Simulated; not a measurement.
## Quasiparticle gap of ZnGeP2 (I-42d)

Wanted: the gap of ZnGeP2 (I-42d) with a many-body correction, and the time that it takes.

Main program and level: unnamed code; PBE, then G0W0 on it, plane waves, PAW.

The database entry behind the starting cell differs from later determinations by our own check (c about 0.5 % long), so it need not match the best structure at ambient conditions.

### Step 1. Set-up

It takes space group I-42d (No. 122, tetragonal). Conventional cell: a = 5.460 Å, b = 5.460 Å, c = 10.760 Å, α = 90.00°, β = 90.00°, γ = 90.00°. Nearest to Zn lie 4 P at 2.40 Å. Ge has 4 P at 2.31 Å nearest. Nearest to P lie 2 Ge at 2.31 Å and 2 Zn at 2.40 Å. Farther neighbours are not listed.

As a file:

```cif
data_structure
_symmetry_space_group_name_H-M 'P 1'
_symmetry_Int_Tables_number 1
_cell_length_a 6.6219
_cell_length_b 6.6219
_cell_length_c 6.6219
_cell_angle_alpha 131.306
_cell_angle_beta 131.306
_cell_angle_gamma 71.328
_cell_volume 160.39
loop_
_atom_site_label
_atom_site_type_symbol
_atom_site_fract_x
_atom_site_fract_y
_atom_site_fract_z
_atom_site_occupancy
Zn1 Zn 0.00000 0.00000 0.00000 1
Zn2 Zn 0.75000 0.25000 0.50000 1
Ge3 Ge 0.50000 0.50000 0.00000 1
Ge4 Ge 0.25000 0.75000 0.50000 1
P5 P 0.37500 0.38900 0.51400 1
P6 P 0.61100 0.12500 0.98600 1
P7 P 0.87500 0.86100 0.48600 1
P8 P 0.13900 0.62500 0.01400 1
```

The start is a cell from the Crystallography Open Database. The default PAW set here is soft_2. Its files were made with PBE.

### Step 2. Relaxation

The structure is relaxed first.

This step: DFT, PBE, plane waves, PAW.

Contents of input.yaml:

```yaml
crystal:
  lattice:
    - [-2.73, 2.73, 5.38]
    - [2.73, -2.73, 5.38]
    - [2.73, 2.73, -5.38]
  atoms:
    - { symbol: Zn, position: [0.0, 0.0, 0.0] }
    - { symbol: Zn, position: [0.75, 0.25, 0.5] }
    - { symbol: Ge, position: [0.5, 0.5, 0.0] }
    - { symbol: Ge, position: [0.25, 0.75, 0.5] }
    - { symbol: P, position: [0.375, 0.389, 0.514] }
    - { symbol: P, position: [0.611, 0.125, 0.986] }
    - { symbol: P, position: [0.875, 0.861, 0.486] }
    - { symbol: P, position: [0.139, 0.625, 0.014] }
kpoints:
  mp_grid: { grid: [6, 6, 6] }
hamiltonian:
  xc: pbe
scf:
  occupations: { method: fermi_dirac, width: 0.02 }
relax:
  f_tol: 0.02
  max_steps: 60
```

Started as:

```sh
$ dft run input.yaml --threads 3 --pin off --max-ram 92160MiB --backend cuda --events-out ev --progress --plain --runs-dir out --devices 1 --max-vram 13GiB
```

Numbers of over 12 decimals in the logs are rounded to 6 here.

Log:

```text
GPUs: using 1 of 1 available (devices: 1).
Engine: dft, x86_64-unknown-linux-gnu
Pseudopotentials: kind: paw
Pseudopotential: Zn, paw, valence charge 12, recommended cutoff 420 eV (normal), Zn.paw
Pseudopotential: Ge, paw, valence charge 14, recommended cutoff 420 eV (normal), Ge.paw
Pseudopotential: P, paw, valence charge 5, recommended cutoff 420 eV (normal), P.paw
Functional definition: PBE
  parameter kappa = 0.804
  parameter beta = 0.066725
  exchange = pbe_x(kappa = kappa, mu = beta*pi^2/3)
  correlation = pbe_c(beta = beta)
device memory: the entry about to start is reckoned to put 2.8 GiB on a device that reports 53.6 GiB free (of which the cap on the GPU budget leaves the run 13.0 GiB)
GPU FFT provider: cuFFT
GPU libraries: cuBLAS 13.8.2, cuFFT 12.4.0, cuSOLVER 12.3.4
Crystal: 8 atoms, lattice volume = 160.386 Å³
Basis set: ecut = 420 eV, 3081 PW (Γ), exchange–correlation on 90×90×90 points (8 copies of the dense FFT grid, shifted against one another)
Bands: 44, of which v1, the nominal top of the filled ones, is band 36 counted from 1 (35 counted from 0)
Symmetry: 8 space group operations
Space group: I-42d (ITA 122), of the structure as read, at distance tolerance 5.4e-5 Å
k-points: 30 of 216 (time reversal used)
Non-local potential: Zn, projectors of the file, l = 0: 2, l = 1: 2, l = 2: 3, l = 3: 1
Non-local potential: Ge, projectors of the file, l = 0: 2, l = 1: 2, l = 2: 3, l = 3: 1
Non-local potential: P, projectors of the file, l = 0: 2, l = 1: 2, l = 2: 2
PAW form: soft (Blöchl's): semilocal exchange-correlation on the pseudo side does not see the compensation charge
PAW one-centre angular grid: Zn, 590 points (default); XC on 64 Gauss nodes
PAW one-centre angular grid: Ge, 590 points (default); XC on 64 Gauss nodes
PAW one-centre angular grid: P, 110 points (default); XC on 64 Gauss nodes
Initial density: superposition of atomic densities (neutral atoms: chi_scale 0, normalization atom), corrected by the library's trained network
Initial wavefunctions: pseudopotential atomic-orbital guess
GPU buffer pool allocated for 91125 grid points (all kernels)
GPU transforms: local potential and band sums: pruned to the plane-wave sphere, on 45×45×45
Functional: x = pbe(κ = 0.804, μ = 0.219515), c = pbe(β = 0.066725)
SCF iter   1: F=—  HF=-18252.493308 eV  |F-HF|=—  |Δ(HF+E_count)|=         —  Δρ=7.11e-4  dr2=4.74e-4  ethr=1.77e-3  ⟨swp⟩=9.1  Hψ=6660  notcnv=0
preconditioner: auto → Resta (q_TF=auto, 2.387 Å⁻¹)  ε∞=3.9  [insulator: Δε(μ)=1.384 eV  Ē_g=14.502 eV  σ=0.020 eV  W_gap=1.00  n_scr=36 (ndim 8)  ℏωp=24.9 eV  f_vac=0.006  D(μ)=0.00/eV (n_scr^D=0)  ε∞_Penn≈3.9]
SCF iter   2: F=—  HF=-18252.489739 eV  |F-HF|=—  |Δ(HF+E_count)|=   3.57e-3  Δρ=4.19e-4  dr2=1.45e-4  ethr=6.59e-7  ⟨swp⟩=3.2  Hψ=3030  notcnv=0  defer=13
SCF iter   3: F=—  HF=-18252.489795 eV  |F-HF|=—  |Δ(HF+E_count)|=   5.57e-5  Δρ=2.00e-4  dr2=3.60e-5  ethr=2.02e-7  ⟨swp⟩=2.0  Hψ=2267  notcnv=0  defer=13
iter 4 did not close the SCF: its close was put off for the readings that it lacked (scf_convergence_deferred on its scf_iter line)
SCF iter   4: F=-18252.489810 eV  HF=-18252.489815 eV  |F-HF|=4.68e-6  |Δ(HF+E_count)|=   1.98e-5  Δρ=7.12e-5  dr2=3.87e-6  ethr=5.00e-8  ⟨swp⟩=2.0  Hψ=2040  notcnv=0  defer=13
iter 5 did not close the SCF: its close was put off for the readings that it lacked (scf_convergence_deferred on its scf_iter line)
SCF iter   5: F=-18252.489813 eV  HF=-18252.489814 eV  |F-HF|=7.42e-7  |Δ(HF+E_count)|=   9.56e-7  Δρ=2.59e-5  dr2=1.00e-6  ethr=5.37e-9  ⟨swp⟩=2.0  Hψ=2352  notcnv=0  defer=13
SCF iter   6: F=-18252.489814 eV  HF=-18252.489814 eV  |F-HF|=1.80e-7  |Δ(HF+E_count)|=   3.86e-8  Δρ=1.39e-5  dr2=2.30e-7  ethr=1.39e-9  ⟨swp⟩=3.0  Hψ=4356  notcnv=0
SCF 1 converged in 6 iterations: F = -18252.489814 eV  dr2 = 2.30e-7
  greatest PAW one-centre occupation: 0.998 electrons in one spin orbital (limit 2), on the Ge atom at site 2 (counted from 0), in its partial waves of l = 2
relax step   1: F+E_penalty+E_count = -18252.48981421 eV  Δ(F+E_penalty+E_count) = +0.000e0 eV  max|allowed force component| = 7.084e-1 eV/Å  Δτ_max = 0.0000 Å  (6 SCF iters, dr2 threshold 1.00e-5 eV, accepted)
[...]
relax step   2: F+E_penalty+E_count = -18252.56650385 eV  Δ(F+E_penalty+E_count) = -7.669e-2 eV  max|allowed force component| = 2.338e-1 eV/Å  Δτ_max = 0.0407 Å  (5 SCF iters, dr2 threshold 3.14e-5 eV, accepted)
[...]
relax step   3: F+E_penalty+E_count = -18252.57598153 eV  Δ(F+E_penalty+E_count) = -9.478e-3 eV  max|allowed force component| = 3.111e-3 eV/Å  Δτ_max = 0.0200 Å  (5 SCF iters, dr2 threshold 3.42e-6 eV, accepted)
[...]
relax step   4: F+E_penalty+E_count = -18252.57598175 eV  Δ(F+E_penalty+E_count) = -2.119e-7 eV  max|allowed force component| = 3.172e-3 eV/Å  Δτ_max = 0.0000 Å  (3 SCF iters, accepted)
SCF converged after 3 iterations
Free energy (F): -18252.575982 eV
Harris-Foulkes:  -18252.575982 eV  (|F-HF|=3.81e-8)
Internal energy: -18252.575982 eV  (E = F + TS)
E sigma→0 (E₀):  -18252.575982 eV
Fermi energy:    7.917756 eV
--- Per-component energies (eV) ---
  E_band       = -279.320636
  E_kinetic    = 765.599688
  E_local      = -9268.232994  (includes V_loc(G=0)·N_el)
  E_nonlocal   = 2195.800149
  E_hartree    = 3973.193035
  E_xc         = -672.695754
  E_vxc        = -477.751799  (∫ρ·V_xc dr)
  E_paw        = -9967.983120  (= ΣΔE_a)
  E_vpaw       = -1441.113523  (= ΣTr[D̂ρ^β])
  E_aug_tail   = -0.000049  (compensation charges beyond the density's cutoff)
  E_ewald      = -5278.256936
  E_smearing   = -0.000000  (= −TS)
  E_closure    = 0.000000  (closes the sum)
  Σ components = -18252.575982   (vs F -18252.575982, Δ=0.00e0)
--- Forces (eV/Å), atoms counted from 1 ---
  atom   1  Zn     0.00000000     0.00000000     0.00000000
  atom   2  Zn     0.00000000    -0.00000000     0.00000000
  atom   3  Ge     0.00000000     0.00000000     0.00000000
  atom   4  Ge     0.00000000     0.00000000     0.00000000
  atom   5  P     -0.00317151    -0.00000000     0.00000000
  atom   6  P     -0.00000000     0.00317151     0.00000000
  atom   7  P      0.00317151     0.00000000     0.00000000
  atom   8  P     -0.00000000    -0.00317151    -0.00000000
  max |Σ_I F_I| component: 2.17e-17 eV/Å
--- Relaxed structure (4 steps of the walk, 4 accepted, 0 SCFs on fresh bases) ---
  F+E_penalty+E_count = -18252.57598175 eV   max|allowed force component| = 3.172e-3 eV/Å
  atoms:
    - { symbol: Zn, position: [-1.5885746117003715e-19, 0, -2.382861917550557e-19] }
    - { symbol: Zn, position: [0.75, 0.250000, 0.5] }
    - { symbol: Ge, position: [0.5, 0.5, -2.382861917550561e-19] }
    - { symbol: Ge, position: [0.250000, 0.75, 0.5] }
    - { symbol: P, position: [0.375, 0.377880, 0.502880] }
    - { symbol: P, position: [0.622120, 0.125000, 0.997120] }
    - { symbol: P, position: [0.875, 0.872120, 0.497120] }
    - { symbol: P, position: [0.127880, 0.625, 0.00287999] }
```

Run time: 9.9 s. Hardware: 1 × NVIDIA H100 80GB HBM3 (shared by 6 runs) with 3 threads of AMD EPYC 7R13 (Zen 3), shared host; peak memory 0.99 GiB.

Relaxation path:

| step | energy less that of the first step (eV) | largest force component (eV/Å) |
| --- | --- | --- |
| 1 | 0.0000 | 0.7084 |
| 2 | -0.0767 | 0.2338 |
| 3 | -0.0862 | 0.0031 |
| 4 | -0.0862 | 0.0032 |

The run keeps the 8 symmetry operations that it works with, so distortions that break them were not tested.

The atoms that moved most (Å):

| atom | dx | dy | dz | length |
| --- | --- | --- | --- | --- |
| P7 | 0.061 | 0.000 | 0.000 | 0.061 |
| P8 | 0.000 | -0.061 | 0.000 | 0.061 |
| P5 | -0.061 | 0.000 | 0.000 | 0.061 |
| P6 | 0.000 | 0.061 | 0.000 | 0.061 |

### Step 3. The PBE band structure

Levels along a band path and on the mesh show where this functional puts the band edges.

Contents of input.yaml:

```yaml
crystal:
  lattice:
    - [-2.73, 2.73, 5.38]
    - [2.73, -2.73, 5.38]
    - [2.73, 2.73, -5.38]
  atoms:
    - { symbol: Zn, position: [0.0, 0.0, 0.0] }
    - { symbol: Zn, position: [0.75, 0.25, 0.5] }
    - { symbol: Ge, position: [0.5, 0.5, 0.0] }
    - { symbol: Ge, position: [0.25, 0.75, 0.5] }
    - { symbol: P, position: [0.375, 0.3778799897, 0.5028799897] }
    - { symbol: P, position: [0.6221200103, 0.125, 0.9971200103] }
    - { symbol: P, position: [0.875, 0.8721200103, 0.4971200103] }
    - { symbol: P, position: [0.1278799897, 0.625, 0.0028799897] }
kpoints:
  mp_grid: { grid: [6, 6, 6] }
  band_path:
    path:
      - [[0.0, 0.0, 0.0], [0.0, 0.0, 0.5], [0.25, 0.25, 0.25], [0.0, 0.5, 0.0], [0.0, 0.0, 0.0], [0.5, 0.5, -0.5], [0.31437256, 0.68562744, -0.31437256]]
      - [[-0.31437256, 0.31437256, 0.31437256], [0.0, 0.0, 0.0]]
      - [[0.0, 0.0, 0.5], [-0.12874511, 0.12874511, 0.5]]
      - [[0.5, 0.5, -0.12874511], [0.5, 0.5, -0.5]]
    npoints: 10
hamiltonian:
  xc: pbe
scf:
  occupations: { method: fermi_dirac, width: 0.02 }
  n_extra_bands: 6
output:
  eigenvalues: true
  forces: true
  stress: true
  write_density: true
  write_potential: true
  elf: true
  volumetric_format: npy
```

Log:

```text
[...]
GPUs: using 1 of 1 available (devices: 1).
[...]
GPU FFT provider: cuFFT
GPU libraries: cuBLAS 13.8.2, cuFFT 12.4.0, cuSOLVER 12.3.4
Crystal: 8 atoms, lattice volume = 160.386 Å³
Basis set: ecut = 420 eV, 3081 PW (Γ), exchange–correlation on 90×90×90 points (8 copies of the dense FFT grid, shifted against one another)
Bands: 42, of which v1, the nominal top of the filled ones, is band 36 counted from 1 (35 counted from 0)
Symmetry: 8 space group operations
[...]
k-points: 30 of 216 (time reversal used)
[...]
GPU buffer pool allocated for 91125 grid points (all kernels)
[...]
SCF iter   1: F=—  HF=-18252.579081 eV  |F-HF|=—  |Δ(HF+E_count)|=         —  Δρ=6.52e-4  dr2=3.49e-4  ethr=1.77e-3  ⟨swp⟩=9.2  Hψ=6064  notcnv=0
[...]
SCF iter   7: F=-18252.575982 eV  HF=-18252.575982 eV  |F-HF|=1.18e-8  |Δ(HF+E_count)|=   2.66e-7  Δρ=2.13e-6  dr2=8.60e-9  ethr=1.39e-10  ⟨swp⟩=14.5  Hψ=10633  notcnv=0
SCF 1 converged in 7 iterations: F = -18252.575982 eV  dr2 = 8.60e-9
[...]
NSCF: frozen V_eff on 94 k-points
SCF converged after 7 iterations
Free energy (F): -18252.575982 eV
[...]
Internal energy: -18252.575982 eV  (E = F + TS)
E sigma→0 (E₀):  -18252.575982 eV
Fermi energy:    7.917811 eV
[...]
--- Forces (eV/Å), atoms counted from 1 ---
  atom   1  Zn     0.00000000     0.00000000     0.00000000
  atom   2  Zn     0.00000000    -0.00000000     0.00000000
  atom   3  Ge     0.00000000     0.00000000     0.00000000
  atom   4  Ge     0.00000000     0.00000000     0.00000000
  atom   5  P     -0.00320568     0.00000000     0.00000000
  atom   6  P     -0.00000000     0.00320568     0.00000000
  atom   7  P      0.00320568     0.00000000     0.00000000
  atom   8  P     -0.00000000    -0.00320568     0.00000000
  max |Σ_I F_I| component: 2.08e-17 eV/Å
--- Stress (GPa, compression-positive) ---
        1.738694      -0.000000       0.000000
       -0.000000       1.738694       0.000000
        0.000000      -0.000000       1.779124
  P = ⅓ Tr σ = 1.7522 GPa (17.522 kbar)
--- Band table (eV; the first three rows and the last of 30) ---
  k-point 0: bands = [... 32 lower, 4.7605, 7.2519, 7.2519, 7.3335, 8.6617, 8.7344, 8.9508, 10.4788, ... 2 higher]
  k-point 1: bands = [... 32 lower, 5.0633, 5.6871, 6.6318, 7.1463, 9.0024, 9.3489, 10.2714, 10.4956, ... 2 higher]
  k-point 2: bands = [... 32 lower, 5.3880, 5.5406, 6.1250, 6.8471, 9.2162, 9.2908, 10.1078, 10.9850, ... 2 higher]
  k-point 29: bands = [... 32 lower, 5.4127, 5.4127, 5.9789, 5.9789, 8.5749, 8.5749, 8.8207, 8.8207, ... 2 higher]
```

Wall time 7.8 s (1 × NVIDIA H100 80GB HBM3 (shared by 6 runs) with 3 threads); peak memory 1 GiB.

This step gave:

| Property | Result |
| --- | --- |
| pressure | 1.752 GPa |
| filled bands | 36 |
| gap | 1.197 eV |
| valence top at | Γ |
| conduction bottom at | X |
| least direct gap | 1.328 eV |

Over mesh and path the gap is 1.197 eV, from k = Γ to k = (0.000, 0.000, 0.500). The least direct gap found is 1.328 eV, at k = Γ.

Electronic bands along the path, in eV, zero at the top of the highest nominally filled band:

| point | band 33 | band 34 | band 35 | band 36 | band 37 | band 38 | band 39 | band 40 |
| --- | --- | --- | --- | --- | --- | --- | --- | --- |
| Γ | -2.57 | -0.08 | -0.08 | 0.00 | 1.33 | 1.40 | 1.62 | 3.15 |
| halfway | -2.12 | -1.76 | -1.27 | -0.32 | 1.84 | 2.08 | 2.96 | 3.72 |
| X | -1.20 | -1.20 | -0.75 | -0.75 | 1.20 | 1.20 | 3.01 | 3.01 |
| halfway | -1.20 | -1.20 | -0.95 | -0.95 | 1.50 | 1.50 | 2.96 | 2.96 |
| P | -1.18 | -1.18 | -1.11 | -1.11 | 1.82 | 1.82 | 2.85 | 2.85 |
| halfway | -1.84 | -1.60 | -1.28 | -1.17 | 1.93 | 2.25 | 2.91 | 3.56 |
| N | -2.47 | -1.87 | -1.64 | -0.96 | 2.37 | 2.50 | 2.80 | 3.95 |
| halfway | -2.39 | -1.81 | -0.89 | -0.39 | 2.08 | 2.34 | 2.49 | 2.94 |
| Γ | -2.57 | -0.08 | -0.08 | 0.00 | 1.33 | 1.40 | 1.62 | 3.15 |
| halfway | -2.28 | -1.50 | -0.75 | -0.75 | 1.40 | 1.90 | 2.07 | 2.53 |
| M | -1.92 | -1.92 | -1.35 | -1.35 | 1.24 | 1.24 | 1.49 | 1.49 |
| halfway | -2.33 | -1.74 | -1.55 | -1.18 | 1.22 | 1.78 | 1.93 | 2.08 |
| S | -2.35 | -2.08 | -1.16 | -0.85 | 1.42 | 2.47 | 2.53 | 3.15 |
| jump to S0 | -2.35 | -2.08 | -1.16 | -0.85 | 1.42 | 2.47 | 2.53 | 3.15 |
| halfway | -2.29 | -1.76 | -1.04 | -0.78 | 2.05 | 2.70 | 2.93 | 2.98 |
| Γ | -2.57 | -0.08 | -0.08 | 0.00 | 1.33 | 1.40 | 1.62 | 3.15 |
| jump to X | -1.20 | -1.20 | -0.75 | -0.75 | 1.20 | 1.20 | 3.01 | 3.01 |
| halfway | -1.22 | -1.22 | -0.86 | -0.86 | 1.30 | 1.30 | 3.22 | 3.22 |
| R | -1.30 | -1.30 | -1.09 | -1.09 | 1.57 | 1.57 | 3.48 | 3.48 |
| jump to G | -1.30 | -1.30 | -1.09 | -1.09 | 1.57 | 1.57 | 3.48 | 3.48 |
| halfway | -1.77 | -1.77 | -1.43 | -1.43 | 1.73 | 1.73 | 2.37 | 2.37 |
| M | -1.92 | -1.92 | -1.35 | -1.35 | 1.24 | 1.24 | 1.49 | 1.49 |

Valence density in the ac plane of the conventional cell at fractional y = 0.000, with atoms of Zn and Ge within 0.2 Å of it. It is the smooth field of the valence electrons, not physical close to the nuclei.

Ten steps, logarithmic in the rise over the least value, from '_' (0 e/Å³) to '@' (34 e/Å³), each cell a mean:
```
%%++::__________________..--##
--::..__________________....::
______________________________
____________........__________
__________..--++==::..________
__________::**@@%%--..________
__________::++%%##--..________
__________..::--::....________
______________________________
......__________________......
++--..__________________..::==
@@**::..________________..==%%
%%++::..________________..--##
--::....________________....::
....______________________....
__________............________
________....--++==::..________
________..::**@@%%==..________
________..::++%%##--..________
__________..::--::....________
____________......____________
....______________________....
++--..__________________..::==
@@**::__________________..==%%
```
Columns run along a (5.5 Å), rows up along c (10.8 Å), edges of the conventional cell, whose origin can differ from the input's. Atoms in or near the plane, at fractional coordinates: Zn at (0.00, 0.00), Zn at (0.50, 0.75), Ge at (0.00, 0.50), Ge at (0.50, 0.25).

Electrostatic potential energy in the ac plane of the conventional cell at fractional y = 0.000, with atoms of Zn and Ge within 0.2 Å of it. With pseudopotentials it is smooth inside the atoms' cores, unlike the true potential.

Ten even steps from '0' (-34 eV) to '9' (11 eV), each cell a mean:
```
026999999999830
468999999999975
899999999999999
999999878899999
999997423689999
999985100379999
999996100389999
999998645799999
999999989999999
788999999999987
237899999999852
015899999999620
015899999999730
457999999999864
889999999999998
999998877899999
999986322589999
999984100279999
999985100379999
999997544689999
999999888999999
789999999999988
247999999999852
015999999999720
```
Columns run along a (5.5 Å; values clipped at the 3rd and 97th percentile), rows up along c (10.8 Å), edges of the conventional cell, whose origin can differ from the input's. Atoms in or near the plane, at fractional coordinates: Zn at (0.00, 0.00), Zn at (0.50, 0.75), Ge at (0.00, 0.50), Ge at (0.50, 0.25).

(Continued in part 2 of 2.)

[Paths, hosts, dates, memory and timing lines, banners, echoed tables and standing remarks are left out of the program output.]

[Logs are printed without paths, hosts, clocks, repeated set-up lines and the standing remarks that a program may print on its own settings, such as how far it seeks lower states.]

[Runs of the session that timed out or met a known fault of the program may be left out.]

[Cells called generated may have been cut or substituted from an entry of the Crystallography Open Database or the Materials Project.]

[Hosts, paths, dates, database ids (printed as entryN), source tags and the programs' standing remarks are cut or masked in the printed files.]

[Where an RPA ε∞ is given, it is that of the G0W0 mesh and is not shown converged in it. Names of k-points follow the symmetry that the program found, which can be lower than the space group named. Band edges on a path are those of the sampled points; other points can move an edge, and change direct to indirect where valleys lie close.]

[Hybrid gaps are those of their k-mesh and are not shown converged in it.]
